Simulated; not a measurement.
## The substitutional impurity Bi_Si in Si3N4 (P6_3/m) at charge +1

One charge state (+1) of a substitutional impurity in Si3N4 (P6_3/m), run in a cell of 126 host atoms with 1 Si taken out and 1 Bi put in.

Main program and level: unnamed code; plane-wave PAW DFT, PBEsol; relaxation and single points of a defect supercell at fixed charge in a uniform background.

**1. Set-up**

The cell holds 126 atoms: 53 Si, 72 N and 1 Bi. Its edges and angles: a = 13.206 Å, b = 13.206 Å, c = 8.731 Å, α = 90.0°, β = 90.0°, γ = 120.0°. It derives from Si3N4 (space group P6_3/m). Nearest the centre at fractional (0.353, 0.473, 0.583): Bi44 at 0.00 Å, N62 at 1.73 Å, N113 at 1.74 Å, N71 at 1.74 Å, N67 at 1.74 Å, Si86 at 2.91 Å, Si2 at 2.91 Å, Si56 at 3.00 Å. The cell carries charge +1.

Screening for the image-charge correction: ε∞ = (4.29, 4.29, 4.37), ε0 = (8.29, 8.29, 8.25), from a response run on this crystal (DFPT, PBEsol) at that run's own cell.

The cell's shortest repeat is 8.7 Å.

**2. Geometry, PBEsol**

Each atom starts 0.05 Å or so off its site in a random direction: a symmetric start keeps its symmetry, and would miss off-centre moves and Jahn–Teller distortions. Forces are taken at one point at (¼, ¼, ¼). The cell holds 1 electron fewer than the neutral one, with a uniform background that keeps it neutral on the whole.

Contents of qp1.relax/input.yaml:

```yaml
crystal:
  lattice:
    - [11.43668588, 6.60297367, 0.0]
    - [-11.43668588, 6.60297367, 0.0]
    - [0.0, 0.0, 8.73076733]
  atoms:
    - { symbol: Si, position: [0.01950046, 0.80655545, 0.25] }
    - { symbol: Si, position: [0.3528338, 0.47322211, 0.25] }
    - { symbol: Si, position: [0.68616713, 0.13988878, 0.25] }
    - { symbol: Si, position: [0.21294502, 0.01950046, 0.08333333] }
    - { symbol: Si, position: [0.54627835, 0.68616713, 0.08333333] }
    - { symbol: Si, position: [0.87961168, 0.3528338, 0.08333333] }
    - { symbol: Si, position: [0.13988878, 0.45372165, 0.08333333] }
    - { symbol: Si, position: [0.47322211, 0.12038832, 0.08333333] }
    - { symbol: Si, position: [0.80655545, 0.78705498, 0.08333333] }
    - { symbol: Si, position: [0.19344455, 0.21294502, 0.25] }
    - { symbol: Si, position: [0.52677789, 0.87961168, 0.25] }
    - { symbol: Si, position: [0.86011122, 0.54627835, 0.25] }
    - { symbol: Si, position: [0.12038832, 0.6471662, 0.25] }
    - { symbol: Si, position: [0.45372165, 0.31383287, 0.25] }
    - { symbol: Si, position: [0.78705498, 0.98049954, 0.25] }
    - { symbol: Si, position: [0.31383287, 0.86011122, 0.08333333] }
    - { symbol: Si, position: [0.6471662, 0.52677789, 0.08333333] }
    - { symbol: Si, position: [0.98049954, 0.19344455, 0.08333333] }
    - { symbol: "N", position: [0.0, 0.66666667, 0.25] }
    - { symbol: "N", position: [0.33333333, 0.33333333, 0.25] }
    - { symbol: "N", position: [0.66666667, 0.0, 0.25] }
    - { symbol: "N", position: [0.0, 0.33333333, 0.08333333] }
    - { symbol: "N", position: [0.33333333, 0.0, 0.08333333] }
    - { symbol: "N", position: [0.66666667, 0.66666667, 0.08333333] }
    - { symbol: "N", position: [0.21345843, 0.45653274, 0.25] }
    - { symbol: "N", position: [0.54679176, 0.12319941, 0.25] }
    - { symbol: "N", position: [0.8801251, 0.78986608, 0.25] }
    - { symbol: "N", position: [0.09025902, 0.8801251, 0.08333333] }
    - { symbol: "N", position: [0.42359235, 0.54679176, 0.08333333] }
    - { symbol: "N", position: [0.75692569, 0.21345843, 0.08333333] }
    - { symbol: "N", position: [0.12319941, 0.57640765, 0.08333333] }
    - { symbol: "N", position: [0.45653274, 0.24307431, 0.08333333] }
    - { symbol: "N", position: [0.78986608, 0.90974098, 0.08333333] }
    - { symbol: "N", position: [0.21013392, 0.09025902, 0.25] }
    - { symbol: "N", position: [0.54346726, 0.75692569, 0.25] }
    - { symbol: "N", position: [0.87680059, 0.42359235, 0.25] }
    - { symbol: "N", position: [0.1198749, 0.21013392, 0.08333333] }
    - { symbol: "N", position: [0.45320824, 0.87680059, 0.08333333] }
    - { symbol: "N", position: [0.78654157, 0.54346726, 0.08333333] }
    - { symbol: "N", position: [0.24307431, 0.78654157, 0.25] }
    - { symbol: "N", position: [0.57640765, 0.45320824, 0.25] }
    - { symbol: "N", position: [0.90974098, 0.1198749, 0.25] }
    - { symbol: Si, position: [0.01950046, 0.80655545, 0.58333333] }
    - { symbol: Bi, position: [0.3528338, 0.47322211, 0.58333333] }
    - { symbol: Si, position: [0.68616713, 0.13988878, 0.58333333] }
    - { symbol: Si, position: [0.21294502, 0.01950046, 0.41666667] }
    - { symbol: Si, position: [0.54627835, 0.68616713, 0.41666667] }
    - { symbol: Si, position: [0.87961168, 0.3528338, 0.41666667] }
    - { symbol: Si, position: [0.13988878, 0.45372165, 0.41666667] }
    - { symbol: Si, position: [0.47322211, 0.12038832, 0.41666667] }
    - { symbol: Si, position: [0.80655545, 0.78705498, 0.41666667] }
    - { symbol: Si, position: [0.19344455, 0.21294502, 0.58333333] }
    - { symbol: Si, position: [0.52677789, 0.87961168, 0.58333333] }
    - { symbol: Si, position: [0.86011122, 0.54627835, 0.58333333] }
    - { symbol: Si, position: [0.12038832, 0.6471662, 0.58333333] }
    - { symbol: Si, position: [0.45372165, 0.31383287, 0.58333333] }
    - { symbol: Si, position: [0.78705498, 0.98049954, 0.58333333] }
    - { symbol: Si, position: [0.31383287, 0.86011122, 0.41666667] }
    - { symbol: Si, position: [0.6471662, 0.52677789, 0.41666667] }
    - { symbol: Si, position: [0.98049954, 0.19344455, 0.41666667] }
    - { symbol: "N", position: [0.0, 0.66666667, 0.58333333] }
    - { symbol: "N", position: [0.33333333, 0.33333333, 0.58333333] }
    - { symbol: "N", position: [0.66666667, 0.0, 0.58333333] }
    - { symbol: "N", position: [0.0, 0.33333333, 0.41666667] }
    - { symbol: "N", position: [0.33333333, 0.0, 0.41666667] }
    - { symbol: "N", position: [0.66666667, 0.66666667, 0.41666667] }
    - { symbol: "N", position: [0.21345843, 0.45653274, 0.58333333] }
    - { symbol: "N", position: [0.54679176, 0.12319941, 0.58333333] }
    - { symbol: "N", position: [0.8801251, 0.78986608, 0.58333333] }
    - { symbol: "N", position: [0.09025902, 0.8801251, 0.41666667] }
    - { symbol: "N", position: [0.42359235, 0.54679176, 0.41666667] }
    - { symbol: "N", position: [0.75692569, 0.21345843, 0.41666667] }
    - { symbol: "N", position: [0.12319941, 0.57640765, 0.41666667] }
    - { symbol: "N", position: [0.45653274, 0.24307431, 0.41666667] }
    - { symbol: "N", position: [0.78986608, 0.90974098, 0.41666667] }
    - { symbol: "N", position: [0.21013392, 0.09025902, 0.58333333] }
    - { symbol: "N", position: [0.54346726, 0.75692569, 0.58333333] }
    - { symbol: "N", position: [0.87680059, 0.42359235, 0.58333333] }
    - { symbol: "N", position: [0.1198749, 0.21013392, 0.41666667] }
    - { symbol: "N", position: [0.45320824, 0.87680059, 0.41666667] }
    - { symbol: "N", position: [0.78654157, 0.54346726, 0.41666667] }
    - { symbol: "N", position: [0.24307431, 0.78654157, 0.58333333] }
    - { symbol: "N", position: [0.57640765, 0.45320824, 0.58333333] }
    - { symbol: "N", position: [0.90974098, 0.1198749, 0.58333333] }
    - { symbol: Si, position: [0.01950046, 0.80655545, 0.91666667] }
    - { symbol: Si, position: [0.3528338, 0.47322211, 0.91666667] }
    - { symbol: Si, position: [0.68616713, 0.13988878, 0.91666667] }
    - { symbol: Si, position: [0.21294502, 0.01950046, 0.75] }
    - { symbol: Si, position: [0.54627835, 0.68616713, 0.75] }
    - { symbol: Si, position: [0.87961168, 0.3528338, 0.75] }
    - { symbol: Si, position: [0.13988878, 0.45372165, 0.75] }
    - { symbol: Si, position: [0.47322211, 0.12038832, 0.75] }
    - { symbol: Si, position: [0.80655545, 0.78705498, 0.75] }
    - { symbol: Si, position: [0.19344455, 0.21294502, 0.91666667] }
    - { symbol: Si, position: [0.52677789, 0.87961168, 0.91666667] }
    - { symbol: Si, position: [0.86011122, 0.54627835, 0.91666667] }
    - { symbol: Si, position: [0.12038832, 0.6471662, 0.91666667] }
    - { symbol: Si, position: [0.45372165, 0.31383287, 0.91666667] }
    - { symbol: Si, position: [0.78705498, 0.98049954, 0.91666667] }
    - { symbol: Si, position: [0.31383287, 0.86011122, 0.75] }
    - { symbol: Si, position: [0.6471662, 0.52677789, 0.75] }
    - { symbol: Si, position: [0.98049954, 0.19344455, 0.75] }
    - { symbol: "N", position: [0.0, 0.66666667, 0.91666667] }
    - { symbol: "N", position: [0.33333333, 0.33333333, 0.91666667] }
    - { symbol: "N", position: [0.66666667, 0.0, 0.91666667] }
    - { symbol: "N", position: [0.0, 0.33333333, 0.75] }
    - { symbol: "N", position: [0.33333333, 0.0, 0.75] }
    - { symbol: "N", position: [0.66666667, 0.66666667, 0.75] }
    - { symbol: "N", position: [0.21345843, 0.45653274, 0.91666667] }
    - { symbol: "N", position: [0.54679176, 0.12319941, 0.91666667] }
    - { symbol: "N", position: [0.8801251, 0.78986608, 0.91666667] }
    - { symbol: "N", position: [0.09025902, 0.8801251, 0.75] }
    - { symbol: "N", position: [0.42359235, 0.54679176, 0.75] }
    - { symbol: "N", position: [0.75692569, 0.21345843, 0.75] }
    - { symbol: "N", position: [0.12319941, 0.57640765, 0.75] }
    - { symbol: "N", position: [0.45653274, 0.24307431, 0.75] }
    - { symbol: "N", position: [0.78986608, 0.90974098, 0.75] }
    - { symbol: "N", position: [0.21013392, 0.09025902, 0.91666667] }
    - { symbol: "N", position: [0.54346726, 0.75692569, 0.91666667] }
    - { symbol: "N", position: [0.87680059, 0.42359235, 0.91666667] }
    - { symbol: "N", position: [0.1198749, 0.21013392, 0.75] }
    - { symbol: "N", position: [0.45320824, 0.87680059, 0.75] }
    - { symbol: "N", position: [0.78654157, 0.54346726, 0.75] }
    - { symbol: "N", position: [0.24307431, 0.78654157, 0.91666667] }
    - { symbol: "N", position: [0.57640765, 0.45320824, 0.91666667] }
    - { symbol: "N", position: [0.90974098, 0.1198749, 0.91666667] }
  host:
    repeats: [1, 1, 3]
    atoms:
      - { symbol: Si, position: [0.01950046, 0.80655545, 0.75] }
      - { symbol: Si, position: [0.3528338, 0.47322211, 0.75] }
      # ... 40 more atoms of the perfect host
total_charge: 1
basis:
  ecutwfc: 420
  xc_grid: 2
hamiltonian:
  xc: pbesol
  pseudopotentials: { kind: paw, paw: { folder: soft_1 }, xc_functional: pbe }
kpoints:
  mp_grid: { grid: [1, 1, 1], shift: [0.25, 0.25, 0.25] }
scf:
  occupations: { method: fixed }
  max_iter: 60
output:
  forces: true
  charged_corrections:
    epsilon: [4.29, 4.29, 4.37]
    static_epsilon: [8.29, 8.29, 8.25]
    defect_position: [0.352834, 0.473222, 0.583333]
relax:
  f_tol: 0.02
  max_steps: 80
  random_displacement: { amplitude: 0.05, seed: 2108 }
checkpoint:
  write: "../qp1.relax.run"
  compress: false
  write_wavefunctions: true
  write_every: 100000
```

Started as:

```console
$ dft run input.yaml --threads 4 --pin off --max-ram 15073MiB --backend cpu --events-out ev --progress --plain --runs-dir out
```

Numbers of over 12 decimals in the logs are rounded to 6 here.

What it wrote:

```text
[... repeated set-up lines and file paths are left out, and long positions are rounded to six places ...]
Engine: dft, x86_64-unknown-linux-gnu
Pseudopotentials: kind: paw
Pseudopotential: Si, paw, valence charge 4, recommended cutoff 420 eV (normal), soft_1/Si.paw
Pseudopotential: N, paw, valence charge 5, recommended cutoff 420 eV (normal), soft_1/N.paw
Pseudopotential: Bi, paw, valence charge 15, recommended cutoff 420 eV (normal), soft_1/Bi.paw
Functional definition: PBEsol
  exchange = pbesol_x
  correlation = pbesol_c
Crystal: 126 atoms, lattice volume = 1318.628 Å³
Basis set: ecut = 420 eV, 25805 PW (Γ), exchange–correlation on 180×180×120 points (8 copies of the dense FFT grid, shifted against one another)
Bands: 419, of which v1, the nominal top of the filled ones, is band 293 counted from 1 (292 counted from 0)
Symmetry: 1 space group operations
k-points: 1
Non-local potential: Si, projectors of the file, l = 0: 2, l = 1: 2, l = 2: 1
Non-local potential: N, projectors of the file, l = 0: 2, l = 1: 2, l = 2: 1
Non-local potential: Bi, projectors of the file, l = 0: 2, l = 1: 2, l = 2: 2, l = 3: 1
PAW form: soft (Blöchl's): semilocal exchange-correlation on the pseudo side does not see the compensation charge
PAW frozen core: Si, regenerated for the run's functional, and the local potential with it (the file was generated under x = pbe(κ = 0.804, μ = 0.219515), c = pbe(β = 0.066725))
PAW frozen core: N, regenerated for the run's functional, and the local potential with it (the file was generated under x = pbe(κ = 0.804, μ = 0.219515), c = pbe(β = 0.066725))
PAW frozen core: Bi, regenerated for the run's functional, and the local potential with it (the file was generated under x = pbe(κ = 0.804, μ = 0.219515), c = pbe(β = 0.066725))
PAW one-centre angular grid: Si, 110 points (default); XC on 64 Gauss nodes
PAW one-centre angular grid: N, 110 points (default); XC on 64 Gauss nodes
PAW one-centre angular grid: Bi, 590 points (default); XC on 64 Gauss nodes
Initial density: superposition of atomic densities (chi_scale 0.1, normalization cell, long waves kept (reshape's long-wave potential 0.21 eV rms))
Initial wavefunctions: pseudopotential atomic-orbital guess
Functional: x = pbesol(κ = 0.804, μ = 0.123457), c = pbesol(β = 0.046)
SCF iter   1: F=—  HF=-72677.169682 eV  |F-HF|=—  |Δ(HF+E_count)|=         —  Δρ=1.51e-1  dr2=3.15e2  ethr=3.10e-3  ⟨swp⟩=6.0  Hψ=1666  notcnv=0  defer=123
preconditioner: auto → Resta (q_TF=auto, 2.383 Å⁻¹)  ε∞=3.5  [insulator: Δε(μ)=4.953 eV  Ē_g=15.697 eV  n_scr=282 (ndim 8)  ℏωp=24.8 eV  f_vac=0.010  ε∞_Penn≈3.5]
SCF iter   2: F=—  HF=-72580.885549 eV  |F-HF|=—  |Δ(HF+E_count)|=    9.63e1  Δρ=4.87e-2  dr2=1.80e1  ethr=3.10e-3  ⟨swp⟩=5.0  Hψ=947  notcnv=0  defer=124
SCF iter   3: F=—  HF=-72577.481911 eV  |F-HF|=—  |Δ(HF+E_count)|=    3.40e0  Δρ=2.38e-2  dr2=4.18e0  ethr=3.07e-3  ⟨swp⟩=2.0  Hψ=430  notcnv=0  defer=123
SCF iter   4: F=—  HF=-72576.857872 eV  |F-HF|=—  |Δ(HF+E_count)|=   6.24e-1  Δρ=2.40e-3  dr2=8.28e-2  ethr=7.13e-4  ⟨swp⟩=3.0  Hψ=590  notcnv=0  defer=124
SCF iter   5: F=—  HF=-72576.888907 eV  |F-HF|=—  |Δ(HF+E_count)|=   3.10e-2  Δρ=1.54e-3  dr2=3.38e-2  ethr=1.41e-5  ⟨swp⟩=4.0  Hψ=590  notcnv=0  defer=124
SCF iter   6: F=—  HF=-72576.892938 eV  |F-HF|=—  |Δ(HF+E_count)|=   4.03e-3  Δρ=3.47e-4  dr2=2.20e-3  ethr=5.77e-6  ⟨swp⟩=3.0  Hψ=552  notcnv=0  defer=124
SCF iter   7: F=—  HF=-72576.894432 eV  |F-HF|=—  |Δ(HF+E_count)|=   1.49e-3  Δρ=1.09e-4  dr2=2.60e-4  ethr=3.76e-7  ⟨swp⟩=2.0  Hψ=638  notcnv=0  defer=124
SCF iter   8: F=—  HF=-72576.894955 eV  |F-HF|=—  |Δ(HF+E_count)|=   5.22e-4  Δρ=7.64e-5  dr2=7.75e-5  ethr=4.44e-8  ⟨swp⟩=2.0  Hψ=585  notcnv=0  defer=124
SCF iter   9: F=-72576.894968 eV  HF=-72576.894965 eV  |F-HF|=2.57e-6  |Δ(HF+E_count)|=   1.06e-5  Δρ=1.91e-5  dr2=5.08e-6  ethr=1.71e-9  ⟨swp⟩=3.0  Hψ=1580  notcnv=0
SCF 1 converged in 9 iterations: F = -72576.894968 eV  dr2 = 5.08e-6
  greatest PAW one-centre occupation: 0.993 electrons in one spin orbital (limit 2), on the Bi atom at site 43 (counted from 0), in its partial waves of l = 2
relax step   1: F+E_penalty+E_count = -72576.89496779 eV  Δ(F+E_penalty+E_count) = +0.000e0 eV  max|allowed force component| = 1.609e1 eV/Å  Δτ_max = 0.0000 Å  (9 SCF iters, dr2 threshold 1.00e-5 eV, accepted)
[... the SCF cycles and remarks between the steps are left out from here to the last step ...]
relax step   2: F+E_penalty+E_count = -72586.11597818 eV  Δ(F+E_penalty+E_count) = -9.221e0 eV  max|allowed force component| = 3.616e0 eV/Å  Δτ_max = 0.1987 Å  (6 SCF iters, dr2 threshold 1.00e-4 eV, accepted)
relax step   3: F+E_penalty+E_count = -72588.70640642 eV  Δ(F+E_penalty+E_count) = -2.590e0 eV  max|allowed force component| = 7.595e-1 eV/Å  Δτ_max = 0.1819 Å  (6 SCF iters, dr2 threshold 1.00e-4 eV, accepted)
relax step   4: F+E_penalty+E_count = -72588.89116998 eV  Δ(F+E_penalty+E_count) = -1.848e-1 eV  max|allowed force component| = 2.337e-1 eV/Å  Δτ_max = 0.0922 Å  (6 SCF iters, dr2 threshold 3.61e-5 eV, accepted)
relax step   5: F+E_penalty+E_count = -72588.90370978 eV  Δ(F+E_penalty+E_count) = -1.254e-2 eV  max|allowed force component| = 3.449e-2 eV/Å  Δτ_max = 0.0253 Å  (6 SCF iters, dr2 threshold 3.41e-6 eV, accepted)
SCF iter   1: F=—  HF=-72588.905251 eV  |F-HF|=—  |Δ(HF+E_count)|=         —  Δρ=2.86e-4  dr2=8.04e-4  ethr=1.37e-6  ⟨swp⟩=5.0  Hψ=805  notcnv=0  defer=124
SCF iter   2: F=—  HF=-72588.905043 eV  |F-HF|=—  |Δ(HF+E_count)|=   2.09e-4  Δρ=1.46e-4  dr2=2.00e-4  ethr=1.37e-7  ⟨swp⟩=2.0  Hψ=479  notcnv=0  defer=124
SCF iter   3: F=—  HF=-72588.904998 eV  |F-HF|=—  |Δ(HF+E_count)|=   4.47e-5  Δρ=4.95e-5  dr2=2.90e-5  ethr=3.41e-8  ⟨swp⟩=2.0  Hψ=588  notcnv=0  defer=121
SCF iter   4: F=—  HF=-72588.904304 eV  |F-HF|=—  |Δ(HF+E_count)|=   6.94e-4  Δρ=1.24e-5  dr2=1.52e-6  ethr=4.95e-9  ⟨swp⟩=2.0  Hψ=589  notcnv=0  defer=121
SCF iter   5: F=—  HF=-72588.904304 eV  |F-HF|=—  |Δ(HF+E_count)|=   1.30e-7  Δρ=5.35e-6  dr2=4.05e-7  ethr=2.59e-10  ⟨swp⟩=2.0  Hψ=586  notcnv=0  defer=121
SCF iter   6: F=-72588.904304 eV  HF=-72588.904304 eV  |F-HF|=1.58e-8  |Δ(HF+E_count)|=   4.09e-8  Δρ=1.31e-6  dr2=2.57e-8  ethr=1.71e-11  ⟨swp⟩=3.0  Hψ=1392  notcnv=0
SCF 6 converged in 6 iterations: F = -72588.904304 eV  dr2 = 2.57e-8
relax step   6: F+E_penalty+E_count = -72588.90430427 eV  Δ(F+E_penalty+E_count) = -5.945e-4 eV  max|allowed force component| = 1.402e-2 eV/Å  Δτ_max = 0.0041 Å  (6 SCF iters, accepted)
NSCF: frozen V_eff on 1 k-points
the band table was solved once a step of the walk had ended and its energy, with any forces and stress, was formed, with the checks that follow a solve (2182 applications of the Hamiltonian). They found nothing against the state; [...]
SCF converged after 6 iterations
Free energy (F): -72588.904304 eV
Harris-Foulkes:  -72588.904304 eV  (|F-HF|=1.58e-8)
Internal energy: -72588.904304 eV  (E = F + TS)
E sigma→0 (E₀):  -72588.904304 eV
Fermi energy:    8.110293 eV
--- Per-component energies (eV) ---
  E_band       = 433.501288
  E_kinetic    = 12167.472831
  E_local      = -19818.281505  (includes V_loc(G=0)·N_el)
  E_nonlocal   = 4067.774840
  E_hartree    = 7061.200227
  E_xc         = -7461.447424
  E_vxc        = -8206.066485  (∫ρ·V_xc dr)
  E_paw        = -45813.274869  (= ΣΔE_a)
  E_vpaw       = -1899.862835  (= ΣTr[D̂ρ^β])
  E_aug_tail   = 0.064826  (compensation charges beyond the density's cutoff)
  E_ewald      = -22796.198857
  E_core_change = 3.785626  (= ΣΔE_core)
  E_smearing   = -0.000000  (= −TS)
  E_closure    = -0.000000  (closes the sum)
  E_deformation_potential = 16.477627  (in the stress; not in F)
  Σ components = -72588.904304   (vs F -72588.904304, Δ=0.00e0)
--- Forces (eV/Å), atoms counted from 1 ---
  atom   1  Si     0.00033508    -0.00013793    -0.00015568
  atom   2  Si     0.00222400     0.00117295     0.00089681
  [... 41 atoms left out ...]
  atom  44  Bi    -0.00020437    -0.01401831     0.00143303
  [... 2 atoms left out ...]
  atom  47  Si     0.00259938    -0.00038120    -0.00150008
  [... 4 atoms left out ...]
  atom  52  Si    -0.00430951     0.00029517     0.00050145
  [... 3 atoms left out ...]
  atom  56  Si     0.00592359     0.00342621     0.00016433
  [... 5 atoms left out ...]
  atom  62  N     -0.00457703    -0.00499841     0.00118233
  [... 4 atoms left out ...]
  atom  67  N      0.00314565     0.00604869     0.00127695
  [... 3 atoms left out ...]
  atom  71  N     -0.00323156     0.00111626    -0.00144875
  [... 14 atoms left out ...]
  atom  86  Si     0.00124692     0.00301298    -0.00768537
  [... 26 atoms left out ...]
  atom 113  N     -0.00175235     0.00099468     0.00203570
  [... 13 atoms left out ...]
  max |Σ_I F_I| component: 1.28e-4 eV/Å
--- Charged-cell corrections in eV (Makov–Payne, q = +1.000 e, ε = [8.290, 8.290, 8.250]) ---
  F (periodic)     = -72588.904304  (uncorrected; the corrections below are reported, never added to it)
  E_corr1          = +0.218289  (monopole, q²α_M/2ε̄L, of the cell on which ε is isotropic)
  F Makov-Payne    = -72588.686015  (F + E_corr1; no measured alignment; for a localised charge, not one spread in a band: unchecked)
  no potential alignment in this run, which stands beside a crystal: run the host's input off dft write-host-input, and read the two finished runs by dft place-levels (neither reads a slab, a wire or a sheet, whose cell leaves a vacuum)
--- Band table (eV) ---
  k-point 0: bands = ["-15.3918", "-15.3570", "-15.2990", "-15.0467", [... 411 left out ...] "17.3449", "17.3583", "17.3919", "17.4162"]
--- Relaxed structure (6 steps of the walk, 6 accepted, 0 SCFs on fresh bases) ---
  F+E_penalty+E_count = -72588.90430427 eV   max|allowed force component| = 1.402e-2 eV/Å
  atoms:
    - { symbol: Si, position: [0.019805, 0.805659, 0.249040] }
    - { symbol: Si, position: [0.351656, 0.474728, 0.242094] }
    [... 41 atoms left out ...]
    - { symbol: Bi, position: [0.362515, 0.472936, 0.583561] }
    [... 2 atoms left out ...]
    - { symbol: Si, position: [0.558529, 0.698604, 0.412064] }
    [... 4 atoms left out ...]
    - { symbol: Si, position: [0.183805, 0.198803, 0.583547] }
    [... 3 atoms left out ...]
    - { symbol: Si, position: [0.459791, 0.306426, 0.583553] }
    [... 5 atoms left out ...]
    - { symbol: N, position: [0.328950, 0.305858, 0.583575] }
    [... 4 atoms left out ...]
    - { symbol: N, position: [0.198067, 0.451470, 0.583524] }
    [... 3 atoms left out ...]
    - { symbol: N, position: [0.434099, 0.562985, 0.389349] }
    [... 14 atoms left out ...]
    - { symbol: Si, position: [0.351657, 0.474718, 0.925050] }
    [... 26 atoms left out ...]
    - { symbol: N, position: [0.434125, 0.562960, 0.777775] }
    [... 13 atoms left out ...]
```

Run time: 3 min. Hardware: 4 threads of Intel Xeon Platinum 8259CL at 2.50GHz (Skylake/Cascade Lake), shared host; peak memory 3.2 GiB; 11 min of CPU time.

[end of part 1 of 2]

[Logs are printed without paths, hosts, clocks, repeated set-up lines and the standing remarks that a program may print on its own settings, such as how far it seeks lower states.]

[Hosts, paths, dates, database ids (printed as entryN), source tags and the programs' standing remarks are cut or masked in the printed files.]

[A defect's name tells the site on which it was built; relaxed atoms can leave that site.]

[For some hosts the program warned that the k-mesh of the response run may be too coarse for force constants and the static dielectric constant; such warnings are not shown here.]
